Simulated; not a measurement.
## Where Sb_C puts its levels in the gap of C (Fd-3m)

Wanted: the transition levels of a substitutional impurity in C (Fd-3m), from a cell of 128 host atoms with 1 C taken out and 1 Sb put in.

Main program and level: unnamed code; place-levels on PBEsol runs: charge-transition levels and formation energies with image-charge correction and potential alignment at the atomic sites; PAW set soft_1.

**Measured values to reproduce.**

For C, diamond (bulk crystal), “Fermi level pinning by defects can explain the large reported carbon 1s binding energy variations in diamond” (2019, arxiv:1902.02958) quotes earlier work: band gap (band gap, experimental literature value) 5.5 eV [literature value quoted in passing in the introduction; temperature not stated].

This is a report of a sequence of runs, with most program output left out.

## (1) Starting point

The cell holds 128 atoms: 127 C and 1 Sb. Cell: a = 10.052 Å, b = 10.052 Å, c = 10.052 Å, α = 60.0°, β = 60.0°, γ = 60.0°. It derives from C (space group Fd-3m). Nearest the centre at fractional (0.500, 0.500, 0.500): Sb85 at 0.00 Å, C86 at 1.54 Å, C84 at 1.54 Å, C78 at 1.54 Å, C54 at 1.54 Å, C87 at 2.51 Å, C83 at 2.51 Å, C79 at 2.51 Å.

Known beforehand: the electronic dielectric constant, 5.87, and the static one, 5.87, from a response run on this crystal (DFPT, PBEsol) at that run's own cell.

The cell's shortest repeat is 10.1 Å.

## (2) Charge states

Levels follow from differences of total energies between charge states, each relaxed by itself.

Each atom starts 0.05 Å or so off its site in a random direction: a symmetric start keeps its symmetry, and would miss off-centre moves and Jahn–Teller distortions. Forces are taken at one point at (¼, ¼, ¼). The cell holds 1 electron more than the neutral one, with a uniform background that keeps it neutral on the whole.

The sampling was tested on the host first: at the k-points planned (1x1x1 shifted 0.25 0.25 0.25) its energy lies 0.034 eV an atom from the dense-mesh value, so the final energies take a denser sampling.

One state's input; the others differ in charge, spin, start and seed, and in occupations where the table says so.

File qm1.relax/input.yaml:

```yaml
crystal:
  lattice:
    - [0.0, 1.77688093, 1.77688093]
    - [1.77688093, 0.0, 1.77688093]
    - [1.77688093, 1.77688093, 0.0]
  atoms:
    - { symbol: C, position: [0.0, 0.0, 0.0] }
    - { symbol: C, position: [0.25, 0.25, 0.25] }
  supercell: [4, 4, 4]
  defects: [{ substitution: { at: 84, symbol: Sb } }]
total_charge: -1
basis:
  ecutwfc: 420
  xc_grid: 2
hamiltonian:
  xc: pbesol
  pseudopotentials: { kind: paw, paw: { folder: soft_1 }, xc_functional: pbe }
kpoints:
  mp_grid: { grid: [1, 1, 1], shift: [0.25, 0.25, 0.25] }
scf:
  occupations: { method: fixed }
  max_iter: 60
output:
  forces: true
  charged_corrections: { epsilon: 5.87, static_epsilon: 5.87 }
relax:
  f_tol: 0.02
  max_steps: 80
  random_displacement: { amplitude: 0.05, seed: 3032 }
checkpoint:
  write: "../qm1.relax.run"
  compress: false
  write_wavefunctions: true
  write_every: 100000
```

On the command line:

```bash
$ dft run input.yaml --threads 4 --pin off --max-ram 7536MiB --backend cpu --events-out ev --progress --plain --runs-dir out
```

The relaxed structure is kept and the sampling changed to a 2×2×2 shifted mesh.

The run of this state that the levels use, under PBEsol:

File qm1.point/input.yaml:

```yaml
crystal:
  checkpoint: "../qm1.relax.run"
  host: checkpoint
total_charge: -1
basis:
  ecutwfc: 420
  xc_grid: 2
hamiltonian:
  xc: pbesol
  pseudopotentials: { kind: paw, paw: { folder: soft_1 }, xc_functional: pbe }
kpoints:
  mp_grid: { grid: [2, 2, 2], shift: [0.5, 0.5, 0.5] }
scf:
  occupations: { method: fermi_dirac, width: 0.01 }
  max_iter: 60
output:
  forces: true
  eigenvalues: true
  charged_corrections:
    epsilon: 5.87
    static_epsilon: 5.87
    defect_position: [0.5, 0.5, 0.5]
  eigenstates: { localisation: true }
  populations: true
  band_densities: [{ bands: [v1, v1] }, { bands: [c1, c1] }]
  write_density: true
  write_potential: true
  volumetric_format: npy
  elf: true
checkpoint:
  read: "../qm1.relax.run"
  write: "../qm1.point.run"
  compress: false
  write_wavefunctions: false
  write_every: 100000
```

Relaxations under PBEsol at one point at (¼, ¼, ¼); times on 4 threads of AMD EPYC 7571, shared host:

```csv
charge,moment (μB),occupations,outcome,steps,largest displacement against the far atoms (Å),time
−1,0,fixed,converged,14,0.39,6.3 min
0,1,fixed,converged,8,0.36,7.8 min
+1,0,fixed,converged,6,0.33,2.9 min
−1,2,fixed,converged,14,0.37,13 min
```

Single points under PBEsol at a 2×2×2 shifted mesh; times on 4 threads of AMD EPYC 7571, shared host:

```csv
charge,moment (μB),occupations,outcome,time
−1,0,fermi-dirac,converged,2.7 min
0,1,fermi-dirac,converged,5.5 min
+1,0,fermi-dirac,converged,3.8 min
−1,2,fermi-dirac,converged,8.7 min
```

Distances (Å) from Sb85 to the nearest atoms after relaxation with PBEsol:

```
charge  moment (μB)      1.      2.      3.      4.      5.      6.
    −1            0  C 1.89  C 1.89  C 1.89  C 1.92  C 2.48  C 2.48
    −1            2  C 1.88  C 1.88  C 1.89  C 1.89  C 2.54  C 2.54
     0            1  C 1.88  C 1.88  C 1.88  C 1.89  C 2.54  C 2.54
    +1            0  C 1.87  C 1.87  C 1.87  C 1.87  C 2.59  C 2.59
```

## (3) Placing the levels, PBEsol

A charged cell interacts with its images and the background, and its potential has another zero than the host's. place-levels removes the first by a point-charge model, screened by the static dielectric constant since the ions have relaxed around the charge, and the second by comparing potentials at atoms far from the defect.

The host is a run of the defect-free crystal in the same cutoffs, grids and k-points, so that basis and sampling errors cancel in part in the differences. The host is run in a cell of 2 atoms on a matching mesh. Its band edges are searched through the zone by a band path, so the gap is smaller than, or equal to, that on the mesh. Chemical potentials are energies per atom of C (diamond) and Sb (A7 rhombohedral), run with the same functional and cutoff. Carbon is taken as diamond, which semilocal functionals can put about 0.1 eV an atom over graphite.

File levels.point.yaml:

```yaml
host:
  run: host.point.run
states: [qm1.point.run, q0_M1.point.run, qp1.point.run, qm1_M2.point.run]
geometry_from:
  qm1.point.run: qm1.relax.run
  q0_M1.point.run: q0_M1.relax.run
  qp1.point.run: qp1.relax.run
  qm1_M2.point.run: qm1_M2.relax.run
  host.point.run: host.relax.run
chemical_potentials:
  C:
    energy: -246.668769
    dataset: "<sha256 of the dataset>"
  Sb:
    energy: -6408.164209
    dataset: <sha256 of the dataset>
epsilon: 5.87
static_epsilon: 5.87
vertical:
  - { from: qm1.point.run, to: qm1.point_neutral.run }
  - { from: qp1.point.run, to: qp1.point_neutral.run }
  - { from: qm1_M2.point.run, to: qm1_M2.point_neutral.run }
```

On the command line:

```bash
$ dft place-levels levels.point.yaml -- --threads 4 --pin off --max-ram 7536MiB
```

It took 1.3 s on 4 threads of AMD EPYC 7571, shared host.

Levels between the charges placed, in eV above the valence top:

```csv
,gap (eV),(+1/0),(0/−1)
PBEsol,4.02,3.82,4.24
```

Corrections by state:

| charge | moment (μB) | image terms and alignment (eV) | band filling (eV) | ε used | over the lowest of its charge, as the program ranks them, band filling apart (eV) |
| --- | --- | --- | --- | --- | --- |
| +1 | 0.0 | 0.789 | - | 5.87 | 0.000 |
| 0 | 1.0 | 0.000 | - | - | 0.000 |
| −1 | 0.0 | -0.190 | -0.247 | 5.87 | 0.000 |
| −1 | 2.0 | -0.229 | - | 5.87 | 0.014 |

The charged structures listed were also run neutral, and place-levels reads from each pair, by the potential or the spins, how wide the charge is by which they differ; that can be the carrier of either run.

```csv
charge,rms radius (Å),spread where it is widest against the cell (Å),wide from (Å),reading
+1,4.5,2.58,1.42,wide
−1,4.2,2.44,1.42,wide
```

The neutral runs of these pairs need not share the spin of the lowest neutral state, and very wide values only mean spread over the cell.

From the program's caveats on the states, each cut to its opening words:

- charge +1: how wide its charge is, is not read beside other atoms or cores, and a band state would take no correction
- charge −1: it parts from the run at its places by a charge that spreads by about 2.4 Å along one vector (1.4 Å or more is wide), by its potential at epsilon 5.87, taken [...]
- charge −1: a band-filling correction moves a carrier to the host's band edge, which changes its energy by -0.247 eV
- charge −1 (2 μB): it parts from the run at its places by a charge that spreads by about 3.4 Å along one vector (1.4 Å or more is wide), by its potential at epsilon 5.87, taken [...]
- charge −1 (2 μB): its moments are held at its close (magnetization.spin_locking), by a field of 0.105 eV a Bohr magneton, and its energy and levels are of the state that this [...]

Chemical potentials of the elements' reference phases, run alike. Formation energy by charge state (elemental references; gap 4.02 eV):

| charge | at valence top (eV) | at conduction bottom (eV) | correction included (eV) |
| --- | --- | --- | --- |
| +1 | 12.87 | 16.89 | 0.79 |
| 0 | 16.70 | 16.70 | 0.00 |
| −1 | 20.93 | 16.91 | -0.44 |

| Fermi level (eV) | lowest formation energy (eV) |
| --- | --- |
| 0.00 | 12.87 |
| 0.37 | 13.24 |
| 0.73 | 13.60 |
| 1.10 | 13.97 |
| 1.46 | 14.33 |
| 1.83 | 14.70 |
| 2.19 | 15.07 |
| 2.56 | 15.43 |
| 2.92 | 15.80 |
| 3.29 | 16.16 |
| 3.65 | 16.53 |
| 4.02 | 16.70 |

## (4) The same at the relaxations' own k-points

The relaxations' own energies give the levels at their sampling, for comparison.

File levels.relax_mesh.yaml:

```yaml
host:
  run: host.relax.run
states: [qm1.relax.run, q0_M1.relax.run, qp1.relax.run, qm1_M2.relax.run]
chemical_potentials:
  C:
    energy: -246.668769
    dataset: "<sha256 of the dataset>"
  Sb:
    energy: -6408.164209
    dataset: <sha256 of the dataset>
```

On the command line:

```bash
$ dft place-levels levels.relax_mesh.yaml -- --threads 4 --pin off --max-ram 7536MiB
```

Wall time 0.4 s (4 threads).

Levels between neighbouring charges, in eV above the valence top:

```csv
,gap (eV),(+1/0),(0/−1)
"one point at (¼, ¼, ¼)",4.01,3.82,4.11
a 2×2×2 shifted mesh,4.02,3.82,4.24
```

Going from one point at (¼, ¼, ¼) to a 2×2×2 shifted mesh moves the levels that carry no band-filling term by up to 0.00 eV and formation energies against the elements by up to 0.10 eV; band-filling terms, which differ between samplings, are in these energies.

## (5) Results

```
gap of the host                                                             : 4.02 eV (PBEsol)
level (plus 1/0)                                                            : 3.82 eV above the valence top
level (0/minus 1)                                                           : 4.24 eV above the valence top, past the conduction bottom (4.48 eV above the valence top without the band-filling term)
lowest of the charges placed, just above the valence top (0.02 eV)          : +1
lowest of the charges placed, just below the conduction bottom (0.02 eV)    : 0
lowest formation energy at mid-gap of the charges run, elemental references : 14.88 eV
standing of these levels                                                    : doubtful, see below
```

What this shows: Of the charges placed (−1, 0 and +1), the lowest changes at 3.82 eV (+1/0) above the valence top, in a gap of 4.02 eV. A neutral run at a charged structure lies 0.03 eV below the neutral state placed. Unless it holds a band carrier, charge 0 isn't at its lowest here, and with that energy the steps would read (+1/0) 3.80 eV and (0/−1) 4.26 eV, which can change which charges are lowest. (+1/0) lies nearer to a band edge than the share of the finite-size correction in it (0.79 eV), and that correction holds for a localised charge alone. Charges above +1 were not placed, so these runs say nothing of levels that involve them. States placed: +1 at 0 μB; 0 at 1 μB; −1 at 0 μB and 2 μB. Other spin states or structures, where not listed, weren't placed. The program finds carriers beyond a band edge of the host and adds a band-filling term at charge −1 (-0.25 eV); steps to such a charge show no bound level, and a defect level inside a band would be read the same way. Sb is taken at its element; compounds, which aren't counted here, bound the chemical potentials and would shift these formation energies. Going from one point at (¼, ¼, ¼) to a 2×2×2 shifted mesh moves the levels that carry no band-filling term by up to 0.00 eV and formation energies against the elements by up to 0.10 eV; band-filling terms, which differ between samplings, are in these energies. Limits: PBEsol makes the gap too small and tends to spread out bound carriers; spin–orbit coupling, which can matter with heavy atoms, is left out; force components of up to 0.70 eV/Å remain in a run at the final settings.

Comparison with the measured values:

| quantity | measured | PBEsol |
| --- | --- | --- |
| band gap (least gap of the host) (eV) | 5.5 | 4.02 (-1.48 eV) |

Measured values from arxiv:1902.02958 (2019).

Verdict: The band gap is off by -1.48 eV: a clear miss. Local and semilocal functionals usually give gaps below the measured ones. Zero-point and thermal motion shift the measured gap.

[Logs are printed without paths, hosts, clocks, repeated set-up lines and the standing remarks that a program may print on its own settings, such as how far it seeks lower states.]

[Hosts, paths, dates, database ids (printed as entryN), source tags and the programs' standing remarks are cut or masked in the printed files.]

[Where a table of states has a column of steps, it counts the stored structures, which are thinned; the runs took as many ionic steps or more.]

[A defect's name tells the site on which it was built; relaxed atoms can leave that site.]

[For some hosts the program warned that the k-mesh of the response run may be too coarse for force constants and the static dielectric constant; such warnings are not shown here.]
